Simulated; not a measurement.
Records of electronic-structure calculations.

## Mg2Si (Fm-3m): phonons and vibrational spectra

Symmetry: Fm-3m, No. 225, cubic system. The conventional cell has a = 6.326 Å, b = 6.326 Å, c = 6.326 Å, α = 90.00°, β = 90.00°, γ = 90.00°. Nearest to Mg lie 4 Si at 2.74 Å. Si has 8 Mg at 2.74 Å nearest. Farther neighbours are not listed.

```
method                                                  : DFT PBEsol, scalar-relativistic, plane waves, PAW
program                                                 : unnamed code
settings of one run                                     : cutoff 420 eV, 10×10×10 k-mesh, Gaussian occupations, smearing width 0.01 eV
cost                                                    : 3 runs, 9 s in all on 4 threads of Arm Neoverse V2, shared host (the runs of this entry)
notes                                                   : These are harmonic frequencies at zero temperature: anharmonic shifts, linewidths and thermal expansion are left out.
space group after relaxation (within 0.01 Å)            : Fm-3m
volume per atom                                         : 21.1 Å³
gap on the k-mesh                                       : 0.115 eV
highest optical mode at the zone centre (no LO-TO term) : 281 cm⁻¹
lowest optical zone-centre mode                         : 260 cm⁻¹
imaginary modes at Γ (the only wavevector solved)       : none
```

The structure is stable against zone-centre distortions, since no mode there is imaginary; other wavevectors were not solved, so zone-boundary instabilities are untested. Without the field, the optical modes at Γ span 260 to 281 cm⁻¹.

[Logs are printed without paths, hosts, clocks, repeated set-up lines and the standing remarks that a program may print on its own settings, such as how far it seeks lower states.]

[Hosts, paths, dates, database ids (printed as entryN), source tags and the programs' standing remarks are cut or masked in the printed files.]
